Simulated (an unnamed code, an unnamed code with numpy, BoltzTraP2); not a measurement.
# GaN: deformation potentials from strained cells, part 2 of 2

What does a small strain do to the gap and valleys of GaN?

unnamed code; DFT LDA, scalar-relativistic, plane waves, PAW; PAW set soft_1.

So far. Step 7 (Strained cell: along z, -0.5 %): The run ends at a pressure of -5.63 GPa.

**8. Strained cell: shear along [111], +0.5 %**

A shear along [111] gives the trigonal potential and C44. The ions follow it, since the sublattices can shift against each other.

The cell differs from the one that the last finished run ended in (a 3.179 → 3.203 Å, b 3.179 → 3.203 Å, c 3.187 → 3.203 Å, α 59.9 → 59.3°, β 59.9 → 59.3°, γ 60.2 → 59.3°).

Contents of input.yaml:

```yaml
crystal:
  lattice:
    - [0.02253501, 2.264768505, 2.264768505]
    - [2.264768505, 0.02253501, 2.264768505]
    - [2.264768505, 2.264768505, 0.02253501]
  atoms:
    - { symbol: Ga, position: [0.0, 0.0, 0.0] }
    - { symbol: "N", position: [0.25, 0.25, 0.25] }
kpoints:
  mp_grid: { grid: [8, 8, 8] }
hamiltonian:
  xc: lda
  pseudopotentials: { kind: paw, paw: { folder: soft_1 }, xc_functional: pbe }
scf:
  occupations: { method: gaussian, width: 0.01 }
  n_extra_bands: 8
output:
  forces: true
  stress: true
  eigenvalues: true
  eigenstates: { kpoints: [[0.0, 0.0, 0.0], [0.0, 0.0, 0.0]] }
  write_potential: true
  volumetric_format: npy
relax:
  adjacent_minimum: "off"
  f_tol: 0.002
  max_steps: 30
```

Launch:

```
dft run input.yaml --threads 4 --pin off --max-ram 9216MiB --backend cpu --events-out ev --progress --plain --runs-dir out
```

Numbers of over 12 decimals in the logs are rounded to 6 here.

What it wrote:

```text
[...]
k-point 64: bands = [... 5 lower, -2.6627, 2.1000, 8.3592, 8.3592, 13.9420, 17.8056, 19.6354, 19.6354, ... 4 higher]
--- Relaxed structure (4 steps of the walk, 4 accepted, 0 SCFs on fresh bases) ---
  F+E_penalty+E_count = -4082.06774465 eV   max|allowed force component| = 2.878e-5 eV/Å
  atoms:
    - { symbol: Ga, position: [0.000643264, 0.000643264, 0.000643264] }
    - { symbol: N, position: [0.249357, 0.249357, 0.249357] }
[key lines of the parts left out:]
SCF converged after 6 iterations
Free energy (F): -4082.067745 eV
Fermi energy:    10.151148 eV
P = ⅓ Tr σ = -6.4860 GPa (-64.860 kbar)
```

Wall time 3.2 s (4 threads of Arm Neoverse V2, shared host); peak memory 0.31 GiB.

From the run's Fermi level; bands 1 to 9 are filled. Levels at the listed points:

| k1 | k2 | k3 | band 7 (eV) | band 8 (eV) | band 9 (eV) | band 10 (eV) | band 11 (eV) | band 12 (eV) |
| --- | --- | --- | --- | --- | --- | --- | --- | --- |
| 0 | 0 | 0 | -0.9451 | -0.8491 | -0.8491 | 0.8491 | 9.027 | 9.358 |
| 0 | 0 | 0 | -0.9451 | -0.8491 | -0.8491 | 0.8491 | 9.027 | 9.358 |

The relaxation ends 0.3 meV an atom lower, with a largest force component of 2.9e-5 eV/Å.

**9. Strained cell: shear along [111], -0.5 %**

The opposite sign, so that central differences cancel the even orders.

The cell differs from the one that the last finished run ended in (a 3.203 → 3.171 Å, b 3.203 → 3.171 Å, c 3.203 → 3.171 Å, α 59.3 → 60.7°, β 59.3 → 60.7°, γ 59.3 → 60.7°).

input.yaml: that of step 8 with these lines changed.

```diff
@@ -2,5 +2,5 @@
   lattice:
-    - [0.02253501, 2.264768505, 2.264768505]
-    - [2.264768505, 0.02253501, 2.264768505]
-    - [2.264768505, 2.264768505, 0.02253501]
+    - [-0.02253501, 2.242233495, 2.242233495]
+    - [2.242233495, -0.02253501, 2.242233495]
+    - [2.242233495, 2.242233495, -0.02253501]
   atoms:
```

What it wrote:

```text
[...]
Crystal: 2 atoms, lattice volume = 22.886 Å³
Basis set: ecut = 420 eV, 447 PW (Γ)
Bands: 17, of which v1, the nominal top of the filled ones, is band 9 counted from 1 (8 counted from 0)
Symmetry: 6 space group operations
[...]
k-points: 65 of 512 (time reversal used)
[...]
k-point 64: bands = [... 5 lower, -2.5383, 2.2118, 8.2229, 8.2229, 13.6668, 17.9255, 19.3225, 19.3225, ... 4 higher]
--- Relaxed structure (4 steps of the walk, 4 accepted, 0 SCFs on fresh bases) ---
  F+E_penalty+E_count = -4082.06773328 eV   max|allowed force component| = 1.204e-3 eV/Å
  atoms:
    - { symbol: Ga, position: [-0.000680269, -0.000680269, -0.000680269] }
    - { symbol: N, position: [0.250680, 0.250680, 0.250680] }
[key lines of the parts left out:]
SCF converged after 6 iterations
Free energy (F): -4082.067733 eV
Fermi energy:    10.166195 eV
P = ⅓ Tr σ = -6.4864 GPa (-64.864 kbar)
```

Wall time 3.3 s (4 threads); peak memory 0.31 GiB; 11 s of CPU time.

From the run's Fermi level; bands 1 to 9 are filled. Levels at the listed points:

| k1 | k2 | k3 | band 7 (eV) | band 8 (eV) | band 9 (eV) | band 10 (eV) | band 11 (eV) | band 12 (eV) |
| --- | --- | --- | --- | --- | --- | --- | --- | --- |
| 0 | 0 | 0 | -0.9266 | -0.9266 | -0.8343 | 0.8343 | 9.117 | 9.117 |
| 0 | 0 | 0 | -0.9266 | -0.9266 | -0.8343 | 0.8343 | 9.117 | 9.117 |

The relaxation ends 0.4 meV an atom lower, with a largest force component of 0.0012 eV/Å.

**10. Deformation potentials**

Levels of different cells share no zero. Differences between bands need none; single edges are taken against the potential at the nuclei.

This step: DFT LDA, scalar-relativistic, plane waves, PAW; PAW set soft_1 (unnamed code with numpy post-processing).

This step gave:

- bulk modulus: 173.1 GPa
- conduction volume potential: -6.149 eV, from the electrostatic potential at the nuclei
- valence volume potential: 0.369 eV, from the electrostatic potential at the nuclei
- C11: 262 GPa
- C12: 128.6 GPa
- C44: 155 GPa
- shear deformation potential b: -1.571 eV (Bir-Pikus, valence band at Γ)
- shear deformation potential d: -3.625 eV (Bir-Pikus, valence band at Γ)
- effective acoustic potentials: 6.15, 5.03 eV, electrons and holes, as the scattering model takes them: the volume part, with a shear part where a uniaxial potential or b and d were obtained; below cubic symmetry the r.m.s. over the strain directions that were run, each counted once
- volume deformation potential of the gap: -6.517 eV, dE_gap/dlnV
- pressure coefficient of the gap: 37.6 meV/GPa

Central differences at +-0.005; hydro per unit volume strain; trig: xy = yz = xz; mean over a degenerate set; potential at the nuclei: smooth potential under a Gaussian of 0.2 Å, mean over atoms; neither reference gives absolute potentials. Deformation, by row:

| strain | band | point | kx (Å⁻¹) | ky (Å⁻¹) | kz (Å⁻¹) | dE/d(strain), from the electrostatic potential at the nuclei (eV) | the same from the deepest semicore band (eV) | lowest branch less the mean (eV) | highest branch less the mean (eV) |
| --- | --- | --- | --- | --- | --- | --- | --- | --- | --- |
| hydro | conduction | Γ | 0 | 0 | 0 | -6.149 | - | - | - |
| hydro | valence | Γ | 0 | 0 | 0 | 0.369 | - | 0 | 0 |
| zz | conduction | Γ | 0 | 0 | 0 | -6.146 | - | - | - |
| zz | valence | Γ | 0 | 0 | 0 | 0.372 | - | -3.142 | 1.571 |
| trig | conduction | Γ | 0 | 0 | 0 | -0.029 | - | - | - |
| trig | valence | Γ | 0 | 0 | 0 | -0.029 | - | -12.56 | 6.279 |

One per cent more volume, by uniform scaling, moves the gap of 1.74 eV by -65 meV.

**11. Summary of results**

```yaml
bulk_modulus: 173.1 GPa
conduction_volume_potential: -6.149 eV, from the electrostatic potential at the nuclei
valence_volume_potential: 0.369 eV, from the electrostatic potential at the nuclei
c11: 262 GPa
c12: 128.6 GPa
c44: 155 GPa
shear_deformation_potential_b: -1.571 eV (Bir-Pikus, valence band at Γ)
shear_deformation_potential_d: -3.625 eV (Bir-Pikus, valence band at Γ)
effective_acoustic_potentials: 6.15, 5.03 eV, electrons and holes, as the scattering model takes them: the volume part, with a shear part where a uniaxial potential or b and d were obtained; below cubic symmetry the r.m.s. over the strain directions that were run, each counted once
volume_deformation_potential_of_the_gap: -6.517 eV, dE_gap/dlnV
pressure_coefficient_of_the_gap: 37.6 meV/GPa
```

The gap changes by -6.52 eV per unit of uniform volume strain, and by 38 meV per GPa of hydrostatic pressure. Uniform shrinking of the cell opens the gap. Differences between bands need no reference. Shifts of a single edge depend on the reference, and the one used here is not absolute. Spin–orbit coupling is left out, which can shift and split bands of the heavier elements. The cell is held at the given size, where this functional leaves a pressure of -6.5 GPa; gaps, masses and elastic constants belong to that cell. The PAW files were made for PBE, whichever functional acts on the valence electrons.

[Launcher and loader lines and one remark on files are left out of these logs.]

[Logs are printed without paths, hosts, clocks, repeated set-up lines and the standing remarks that a program may print on its own settings, such as how far it seeks lower states.]

[Hosts, paths, dates, database ids (printed as entryN), source tags and the programs' standing remarks are cut or masked in the printed files.]
